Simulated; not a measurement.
## Where V_Na puts its levels in the gap of NaGaSi2O6 (C2/c)

Wanted: the transition levels of a vacancy in NaGaSi2O6 (C2/c), from a cell of 40 host atoms with 1 Na taken out.

Program: an electronic-structure code. Level of theory: place-levels on PBEsol runs: charge-transition levels and formation energies with image-charge correction and potential alignment at the atomic sites; PAW set soft_1. Results are calculated unless marked as measured.

**1. Set-up**

The cell holds 39 atoms: 3 Na, 4 Ga, 8 Si and 24 O. Cell: a = 6.483 Å, b = 6.483 Å, c = 10.578 Å, α = 103.0°, β = 103.0°, γ = 84.5°. It derives from NaGaSi2O6 (space group C2/c). Nearest the centre at fractional (0.300, 0.700, 0.625): O36 at 2.38 Å, O37 at 2.38 Å, O14 at 2.40 Å, O32 at 2.40 Å, O31 at 2.43 Å, O30 at 2.43 Å, O29 at 2.78 Å, O9 at 2.78 Å.

The host's dielectric constants go in as inputs: (3.09, 3.09, 3.12) for the electrons alone, principal values (7.90, 7.97, 8.48) with the ions, computed on the host (DFPT, PBEsol).

The cell's shortest repeat is 6.5 Å.

**2. What was run first**

A transition level is the Fermi level at which two charge states cost the same, so each charge needs its own total energy, at its own relaxed structure.

The atoms start from small random displacements, which break the site symmetry. Forces are taken at the zone centre alone. The cell holds 1 electron more than the neutral one, with a uniform background that keeps it neutral on the whole.

The sampling was tested on the host first: at the k-points planned (1x1x1 Gamma-centred) its energy lies 0.008 eV an atom from the dense-mesh value, under the bound of 0.02 eV set for this test; that bounds the host's error, not the defect's.

One of the inputs; charge, spin and start change from state to state.

Contents of qm1.relax/input.yaml:

```yaml
crystal:
  lattice:
    - [4.79943929, -4.35896813, 0.00807315]
    - [4.79943929, 4.35896813, 0.00807315]
    - [-3.23626607, 0.0, 10.07128262]
  atoms:
    - { symbol: Na, position: [0.30018337, 0.69981663, 0.125] }
    - { symbol: Na, position: [0.69981663, 0.30018337, 0.375] }
    - { symbol: Ga, position: [0.90211284, 0.09788716, 0.125] }
    - { symbol: Ga, position: [0.09788716, 0.90211284, 0.375] }
    - { symbol: Si, position: [0.19917918, 0.38228882, 0.3652136] }
    - { symbol: Si, position: [0.80082082, 0.61771118, 0.1347864] }
    - { symbol: Si, position: [0.61771118, 0.80082082, 0.3847864] }
    - { symbol: Si, position: [0.38228882, 0.19917918, 0.1152136] }
    - { symbol: O, position: [0.63681277, 0.6568296, 0.49683284] }
    - { symbol: O, position: [0.3431704, 0.36318723, 0.25316716] }
    - { symbol: O, position: [0.36318723, 0.3431704, 0.00316716] }
    - { symbol: O, position: [0.6568296, 0.63681277, 0.24683284] }
    - { symbol: O, position: [0.38170265, 0.90166666, 0.34878119] }
    - { symbol: O, position: [0.09833334, 0.61829735, 0.40121881] }
    - { symbol: O, position: [0.61829735, 0.09833334, 0.15121881] }
    - { symbol: O, position: [0.90166666, 0.38170265, 0.09878119] }
    - { symbol: O, position: [0.96745061, 0.81010231, 0.18320698] }
    - { symbol: O, position: [0.18989769, 0.03254939, 0.06679302] }
    - { symbol: O, position: [0.03254939, 0.18989769, 0.31679302] }
    - { symbol: O, position: [0.81010231, 0.96745061, 0.43320698] }
    - { symbol: Na, position: [0.69981663, 0.30018337, 0.875] }
    - { symbol: Ga, position: [0.90211284, 0.09788716, 0.625] }
    - { symbol: Ga, position: [0.09788716, 0.90211284, 0.875] }
    - { symbol: Si, position: [0.19917918, 0.38228882, 0.8652136] }
    - { symbol: Si, position: [0.80082082, 0.61771118, 0.6347864] }
    - { symbol: Si, position: [0.61771118, 0.80082082, 0.8847864] }
    - { symbol: Si, position: [0.38228882, 0.19917918, 0.6152136] }
    - { symbol: O, position: [0.63681277, 0.6568296, 0.99683284] }
    - { symbol: O, position: [0.3431704, 0.36318723, 0.75316716] }
    - { symbol: O, position: [0.36318723, 0.3431704, 0.50316716] }
    - { symbol: O, position: [0.6568296, 0.63681277, 0.74683284] }
    - { symbol: O, position: [0.38170265, 0.90166666, 0.84878119] }
    - { symbol: O, position: [0.09833334, 0.61829735, 0.90121881] }
    - { symbol: O, position: [0.61829735, 0.09833334, 0.65121881] }
    - { symbol: O, position: [0.90166666, 0.38170265, 0.59878119] }
    - { symbol: O, position: [0.96745061, 0.81010231, 0.68320698] }
    - { symbol: O, position: [0.18989769, 0.03254939, 0.56679302] }
    - { symbol: O, position: [0.03254939, 0.18989769, 0.81679302] }
    - { symbol: O, position: [0.81010231, 0.96745061, 0.93320698] }
  host:
    repeats: [1, 1, 2]
    atoms:
      - { symbol: Na, position: [0.30018337, 0.69981663, 0.25] }
      - { symbol: Na, position: [0.69981663, 0.30018337, 0.75] }
      # ... 18 more atoms of the perfect host
total_charge: -1
basis:
  ecutwfc: 420
  xc_grid: 2
hamiltonian:
  xc: pbesol
  pseudopotentials: { kind: paw, paw: { folder: soft_1 }, xc_functional: pbe }
kpoints:
  mp_grid: { grid: [1, 1, 1] }
scf:
  occupations: { method: fixed }
  max_iter: 60
output:
  forces: true
  charged_corrections:
    epsilon: [3.09, 3.09, 3.12]
    static_epsilon: [[8.29, 0.0, -0.27], [0.0, 7.97, 0.0], [-0.27, 0.0, 8.09]]
    defect_position: [0.300183, 0.699817, 0.625]
relax:
  f_tol: 0.02
  max_steps: 80
  random_displacement: { seed: 9089 }
checkpoint:
  write: "../qm1.relax.run"
  compress: false
  write_wavefunctions: true
  write_every: 100000
```

Command:

```
$ dft run input.yaml --threads 4 --pin off --max-ram 15073MiB --backend cpu --events-out ev --progress --plain --runs-dir out
```

The run of this state that the levels use, under PBEsol:

Contents of qm1.point/input.yaml:

```yaml
crystal:
  checkpoint: "../qm1.relax.run"
  host: checkpoint
total_charge: -1
basis:
  ecutwfc: 420
  xc_grid: 2
hamiltonian:
  xc: pbesol
  pseudopotentials: { kind: paw, paw: { folder: soft_1 }, xc_functional: pbe }
kpoints:
  mp_grid: { grid: [1, 1, 1] }
scf:
  occupations: { method: fermi_dirac, width: 0.01 }
  max_iter: 60
output:
  forces: true
  eigenvalues: true
  charged_corrections:
    epsilon: [3.09, 3.09, 3.12]
    static_epsilon: [[8.29, 0.0, -0.27], [0.0, 7.97, 0.0], [-0.27, 0.0, 8.09]]
    defect_position: [0.300183, 0.699817, 0.625]
  eigenstates: { localisation: true }
  populations: true
  band_densities: [{ bands: [v1, v1] }, { bands: [c1, c1] }]
  write_density: true
  write_potential: true
  volumetric_format: npy
  elf: true
checkpoint:
  read: "../qm1.relax.run"
  write: "../qm1.point.run"
  compress: false
  write_wavefunctions: false
  write_every: 100000
```

Relaxations under PBEsol at the zone centre alone; times on 4 threads of Arm Neoverse V1, shared host:

| charge | moment (μB) | occupations | outcome | steps | largest displacement against the far atoms (Å) | time |
| --- | --- | --- | --- | --- | --- | --- |
| −1 | 0 | fixed | converged | 6 | 0.11 | 11 s |
| 0 | 1 | fixed | not converged | 1 | - | 29 s |
| 0 | 1 | fermi-dirac | converged | 7 | 0.13 | 40 s |
| +1 | 0 | fixed | not converged | - | - | 6.5 s |
| +1 | 0 | fermi-dirac | converged | 6 | 0.15 | 22 s |
| +1 | 2 | fixed | not converged | - | - | 17 s |
| +1 | 2 | fermi-dirac | converged | 7 | 0.13 | 39 s |

Single points under PBEsol at the zone centre alone; times on 4 threads of Arm Neoverse V1, shared host:

```csv
charge,moment (μB),occupations,outcome,time
−1,0,fermi-dirac,converged,2.6 s
0,1,fermi-dirac,converged,7.5 s
+1,0,fermi-dirac,converged,2 s
+1,2,fermi-dirac,converged,7.3 s
```

Distances (Å) from the ideal centre to the nearest atoms after relaxation with PBEsol:

```csv
charge,moment (μB),1.,2.,3.,4.,5.,6.
−1,0,O 2.43,O 2.44,O 2.48,O 2.48,O 2.51,O 2.51
0,1,O 2.42,O 2.42,O 2.44,O 2.46,O 2.52,O 2.54
+1,0,O 2.40,O 2.41,O 2.44,O 2.45,O 2.55,O 2.55
+1,2,O 2.42,O 2.42,O 2.43,O 2.44,O 2.53,O 2.53
```

**3. Placing the levels, PBEsol, the zone centre alone**

A charged cell interacts with its images and the background, and its potential has another zero than the host's. place-levels removes the first by a point-charge model, screened by the static dielectric constant since the ions have relaxed around the charge, and the second by comparing potentials at atoms far from the defect.

The host is a run of the defect-free crystal in the same cutoffs, grids and k-points, so that basis and sampling errors cancel in part in the differences. The host is run in a cell of 20 atoms on a matching mesh. Its band edges are searched through the zone by a band path, so the gap is smaller than, or equal to, that on the mesh. Chemical potentials are energies per atom of Na (bcc), run with the same functional and cutoff.

Contents of levels.point.yaml:

```yaml
host:
  run: host.point.run
states: [qm1.point.run, q0_M1.point.run, qp1.point.run, qp1_M2.point.run]
geometry_from:
  qm1.point.run: qm1.relax.run
  q0_M1.point.run: q0_M1.relax_smeared.run
  qp1.point.run: qp1.relax_smeared.run
  qp1_M2.point.run: qp1_M2.relax_smeared.run
  host.point.run: host.relax.run
chemical_potentials:
  Na:
    energy: -1475.868459
    dataset: <sha256 of the dataset>
epsilon: [3.09, 3.09, 3.12]
static_epsilon:
  - [8.29, 0.0, -0.27]
  - [0.0, 7.97, 0.0]
  - [-0.27, 0.0, 8.09]
vertical:
  - { from: qm1.point.run, to: qm1.point_neutral.run }
  - { from: qp1.point.run, to: qp1.point_neutral.run }
  - { from: qp1_M2.point.run, to: qp1_M2.point_neutral.run }
```

Command:

```
$ dft place-levels levels.point.yaml -- --threads 4 --pin off --max-ram 15073MiB
```

Numbers of over 12 decimals in the logs are rounded to 6 here.

The log of the run:

```text
[... repeated set-up lines and file paths are left out, and long positions are rounded to six places ...]
(+1/0) 0.000 eV above the valence edge (-0.033 eV without the band-filling correction), 4.430 eV under the conduction edge
(0/-1) 0.320 eV above the valence edge, 4.110 eV under the conduction edge
formation energy of charge +1: +4.972 eV with the Fermi level at the valence edge
formation energy of charge 0: +4.972 eV with the Fermi level at the valence edge
formation energy of charge -1: +5.292 eV with the Fermi level at the valence edge
vertical -1 to 0: no energy, since no alignment is typed
  the change from vertical[0].from (qm1.point.run) to vertical[0].to (qm1.point_neutral.run): by its potential at epsilon [3.09, 3.09, 3.12] it stands at 0.405 0.596 0.624, with an rms radius of about 4.8 Å (2.6 2.6 3.2 Å across the planes of the cell's [...]
vertical +1 to 0: no energy, since no alignment is typed
  the change from vertical[1].from (qp1.point.run) to vertical[1].to (qp1.point_neutral.run): by its potential at epsilon [3.09, 3.09, 3.12] it is spread over the cell along a vector, with an rms radius of about 5.9 Å (2.4 2.4 4.9 Å across the planes of the [...]
vertical +1 to 0: no energy, since no alignment is typed
  the change from vertical[2].from (qp1_M2.point.run) to vertical[2].to (qp1_M2.point_neutral.run): by its potential at epsilon [3.09, 3.09, 3.12] it stands at 0.390 0.611 0.623, with an rms radius of about 5.0 Å (2.1 2.1 4.0 Å across the planes of the cell's [...]
  edges by pbesol, gap 4.430 eV; the host is sampled to repeats of 6.48 Å
  the defect's cells are sampled to repeats of 6.48 Å, like sampling
  charge +1: -37872.5246 eV with its correction of -0.463 eV, at epsilon [[8.29, 0, -0.27], [0, 7.97, 0], [-0.27, 0, 8.09]], aligned at sites: -0.7747 eV, mean over 25 atomic sites at or beyond 3.24 Å from the host's site at [0.3007, 0.6993, 0.6250] by the [...]
  states[3] (qp1_M2.point.run): levels filled in part (TS 0.003 eV): its energy is of no whole electron's
  charge 0: +0.000 eV for its dipole among its images, +0.000 omitted
  states[1] (q0_M1.point.run): levels filled in part (TS 0.003 eV): its energy is of no whole electron's
  charge -1: -37860.9927 eV with its correction of +0.703 eV, at epsilon [[8.29, 0, -0.27], [0, 7.97, 0], [-0.27, 0, 8.09]], aligned at sites: -0.3919 eV, mean over 25 atomic sites at or beyond 3.24 Å from the host's site at [0.3007, 0.6993, 0.6250] by the [...]
  charge +1: states[2] (qp1.point.run) stands 0.065 eV higher, with a moment of 0.00 μB against 2.00
  states[2] (qp1.point.run): levels filled in part (TS 0.029 eV): its energy is of no whole electron's
  of states[3] (qp1_M2.point.run): it parts from the run at its places by a charge that spreads by about 4 Å along one vector (1.7 Å or more is wide), by its potential at epsilon [3.09, 3.09, 3.12], taken for that of held ions (one typed too small widens it), [...]
  of states[1] (q0_M1.point.run): its only k-point is the zone centre, where a defect's energies can be off by tenths of an eV or more: see "From the zone centre to a mesh" in the quickstart; [...]
  of states[0] (qm1.point.run): it parts from the run at its places by a charge that spreads by about 2.6 Å along one vector (1.1 Å or more is wide), by its potential at epsilon [3.09, 3.09, 3.12], taken for that of held ions (one typed too small widens it), [...]
  of states[2] (qp1.point.run): it parts from the run at its places by a charge that spreads by about 4.9 Å along one vector (1.7 Å or more is wide), by its potential at epsilon [3.09, 3.09, 3.12], taken for that of held ions (one typed too small widens it), [...]
  of vertical[0].from (qm1.point.run): its only k-point is the zone centre, where a defect's energies can be off by tenths of an eV or more: see "From the zone centre to a mesh" in the quickstart; [...]
  vertical[0].to (qm1.point_neutral.run): levels filled in part (TS 0.014 eV): its energy is of no whole electron's
  of vertical[0].to (qm1.point_neutral.run): its only k-point is the zone centre, where a defect's energies can be off by tenths of an eV or more: see "From the zone centre to a mesh" in the quickstart; [...]
  vertical[1].from (qp1.point.run): levels filled in part (TS 0.029 eV): its energy is of no whole electron's
  of vertical[1].from (qp1.point.run): its only k-point is the zone centre, where a defect's energies can be off by tenths of an eV or more: see "From the zone centre to a mesh" in the quickstart; [...]
  vertical[1].to (qp1.point_neutral.run): levels filled in part (TS 0.002 eV): its energy is of no whole electron's
  of vertical[1].to (qp1.point_neutral.run): its only k-point is the zone centre, where a defect's energies can be off by tenths of an eV or more: see "From the zone centre to a mesh" in the quickstart; [...]
  vertical[2].from (qp1_M2.point.run): levels filled in part (TS 0.003 eV): its energy is of no whole electron's
  of vertical[2].from (qp1_M2.point.run): its only k-point is the zone centre, where a defect's energies can be off by tenths of an eV or more: see "From the zone centre to a mesh" in the quickstart; [...]
  vertical[2].to (qp1_M2.point_neutral.run): levels filled in part (TS 0.002 eV): its energy is of no whole electron's
  of vertical[2].to (qp1_M2.point_neutral.run): its only k-point is the zone centre, where a defect's energies can be off by tenths of an eV or more: see "From the zone centre to a mesh" in the quickstart; [...]
```

The job ended after 0.4 s (4 threads of Arm Neoverse V1, shared host).

Under PBEsol the gap is 4.43 eV, (+1/0) 0.00 (with band filling), (0/−1) 0.32 eV.

Levels between the charges placed, in eV above the valence top:

```
        gap (eV)  (+1/0)  (0/−1)
PBEsol      4.43    0.00    0.32
```

Corrections by state:

```csv
charge,moment (μB),image terms and alignment (eV),band filling (eV),ε used,"over the lowest of its charge, as the program ranks them, band filling apart (eV)"
+1,2.0,-0.463,-0.033,"principal values (7.90, 7.97, 8.48)",0.000
0,1.0,0.000,-,-,0.000
−1,0.0,0.703,-,"principal values (7.90, 7.97, 8.48)",0.000
+1,0.0,-0.552,-,"principal values (7.90, 7.97, 8.48)",0.065
```

The charged structures listed were also run neutral, and place-levels reads from each pair, by the potential or the spins, how wide the charge is by which they differ; that can be the carrier of either run.

```
charge  rms radius (Å)  spread where it is widest against the cell (Å)  wide from (Å)  reading
    +1             5.0                                            4.03           1.75     wide
    −1             4.8                                            2.56           1.09     wide
```

The neutral runs of these pairs need not share the spin of the lowest neutral state, and very wide values only mean spread over the cell.

From the program's caveats on the states, each cut to its opening words:

- charge +1 (2 μB): it parts from the run at its places by a charge that spreads by about 4 Å along one vector (1.7 Å or more is wide), by its potential at epsilon [3.09, 3.09, [...]
- charge +1 (2 μB), 0 (1 μB), −1, +1: its only k-point is the zone centre, where a defect's energies can be off by tenths of an eV or more
- charge +1 (2 μB): a band-filling correction moves a carrier to the host's band edge, which changes its energy by -0.033 eV
- charge +1 (2 μB): the far atoms show a dipole or second moment of the defect's charge, for which the correction takes or leaves out 0.125 eV: further moments aren't read, and [...]
- charge +1 (2 μB): its displacements don't fall off away from the defect: farther atoms stand 0.01 Å off the host's places
- charge 0 (1 μB): its alignment with the host at atomic sites is doubtful: the mean over the far sites moves by -0.0729 eV from their farther parts to their nearer, more than [...]
- charge −1: it parts from the run at its places by a charge that spreads by about 2.6 Å along one vector (1.1 Å or more is wide), by its potential at epsilon [3.09, 3.09, [...]
- charge −1: its alignment with the host at atomic sites is doubtful: the mean over the far sites moves by -0.0918 eV from their farther parts to their nearer, more than [...]
- charge −1: the far atoms show a dipole or second moment of the defect's charge, for which the correction takes or leaves out 0.072 eV: further moments aren't read, and [...]
- charge −1: its displacements don't fall off away from the defect: farther atoms stand 0.019 Å off the host's places
- charge +1: it parts from the run at its places by a charge that spreads by about 4.9 Å along one vector (1.7 Å or more is wide), by its potential at epsilon [3.09, 3.09, [...]
- charge +1: the far atoms show a dipole or second moment of the defect's charge, for which the correction takes or leaves out 0.19 eV: further moments aren't read, and the [...]
- charge +1: its displacements don't fall off away from the defect: farther atoms stand 0.012 Å off the host's places

Chemical potentials of the elements' reference phases, run alike. Formation energies (elemental references), with the Fermi level at the valence top and at the conduction bottom (gap 4.43 eV):

```csv
charge,at valence top (eV),at conduction bottom (eV),correction included (eV)
+1,4.97,9.40,-0.50
0,4.97,4.97,0.00
−1,5.29,0.86,0.70
```

(Fermi level (eV), lowest formation energy (eV)): (0.00, 4.97), (0.40, 4.89), (0.80, 4.49), (1.21, 4.08), (1.61, 3.68), (2.01, 3.28), (2.42, 2.87), (2.82, 2.47), (3.22, 2.07), (3.63, 1.67), (4.03, 1.26), (4.43, 0.86)

**4. place-levels, PBEsol, cutoff 250**

Contents of qm1.s0/input.yaml:

```yaml
crystal:
  checkpoint: "../qm1.relax.run"
  host: checkpoint
total_charge: -1
basis:
  ecutwfc: 250
  xc_grid: 2
hamiltonian:
  xc: pbesol
  pseudopotentials: { kind: paw, paw: { folder: soft_1 }, xc_functional: pbe }
kpoints:
  mp_grid: { grid: [1, 1, 1] }
scf:
  occupations: { method: fermi_dirac, width: 0.01 }
  max_iter: 60
output:
  forces: true
  eigenvalues: true
  charged_corrections:
    epsilon: [3.09, 3.09, 3.12]
    static_epsilon: [[8.29, 0.0, -0.27], [0.0, 7.97, 0.0], [-0.27, 0.0, 8.09]]
    defect_position: [0.300183, 0.699817, 0.625]
checkpoint:
  write: "../qm1.s0.run"
  compress: false
  write_wavefunctions: false
  write_every: 100000
```

Run time: 2.2 s. Hardware: 4 threads; peak memory 0.41 GiB; 6.9 s of CPU time.

Contents of levels.s0.yaml:

```yaml
host:
  run: host.s0.run
states: [qm1.s0.run, q0_M1.s0.run, qp1.s0.run, qp1_M2.s0.run]
geometry_from:
  qm1.s0.run: qm1.relax.run
  q0_M1.s0.run: q0_M1.relax_smeared.run
  qp1.s0.run: qp1.relax_smeared.run
  qp1_M2.s0.run: qp1_M2.relax_smeared.run
  host.s0.run: host.relax.run
```

Command:

```
$ dft place-levels levels.s0.yaml -- --threads 4 --pin off --max-ram 15073MiB
```

The log of the run:

```text
[...]
(0/-1) 0.348 eV above the valence edge, 3.948 eV under the conduction edge
  edges by pbesol, gap 4.296 eV; the host is sampled to repeats of 6.48 Å
[... the lines on each state left out ...]
```

It took 0.23 s on 4 threads.

Under PBEsol the gap is 4.30 eV, (+1/0) 0.00 (with band filling), (0/−1) 0.35 eV; the stage before (PBEsol) gave a gap of 4.43 eV and levels within 0.03 eV of these.

**5. place-levels, PBEsol, cutoff 300**

qm1.s1/input.yaml, as its differences from qm1.s0/input.yaml of step 4:

```diff
@@ -5,3 +5,3 @@
 basis:
-  ecutwfc: 250
+  ecutwfc: 300
   xc_grid: 2
@@ -23,3 +23,3 @@
 checkpoint:
-  write: "../qm1.s0.run"
+  write: "../qm1.s1.run"
   compress: false
```

The job ended after 2.5 s (4 threads; peak memory 0.45 GiB).

Contents of levels.s1.yaml:

```yaml
host:
  run: host.s1.run
states: [qm1.s1.run, q0_M1.s1.run, qp1.s1.run, qp1_M2.s1.run]
geometry_from:
  qm1.s1.run: qm1.relax.run
  q0_M1.s1.run: q0_M1.relax_smeared.run
  qp1.s1.run: qp1.relax_smeared.run
  qp1_M2.s1.run: qp1_M2.relax_smeared.run
  host.s1.run: host.relax.run
```

Command:

```
$ dft place-levels levels.s1.yaml -- --threads 4 --pin off --max-ram 15073MiB
```

The log of the run:

```text
[...]
(0/-1) 0.328 eV above the valence edge, 4.067 eV under the conduction edge
  edges by pbesol, gap 4.395 eV; the host is sampled to repeats of 6.48 Å
[... the lines on each state left out ...]
```

The job ended after 0.23 s (4 threads).

Under PBEsol the gap is 4.39 eV, (+1/0) 0.00 (with band filling), (0/−1) 0.33 eV; the stage before (PBEsol) gave a gap of 4.30 eV and levels within 0.02 eV of these.

(Continued in part 2 of 2.)

[Logs are printed without paths, hosts, clocks, repeated set-up lines and the standing remarks that a program may print on its own settings, such as how far it seeks lower states.]

[Hosts, paths, dates, database ids (printed as entryN), source tags and the programs' standing remarks are cut or masked in the printed files.]

[Where a table of states has a column of steps, it counts the stored structures, which are thinned; the runs took as many ionic steps or more.]

[A defect's name tells the site on which it was built; relaxed atoms can leave that site.]

[For some hosts the program warned that the k-mesh of the response run may be too coarse for force constants and the static dielectric constant; such warnings are not shown here.]
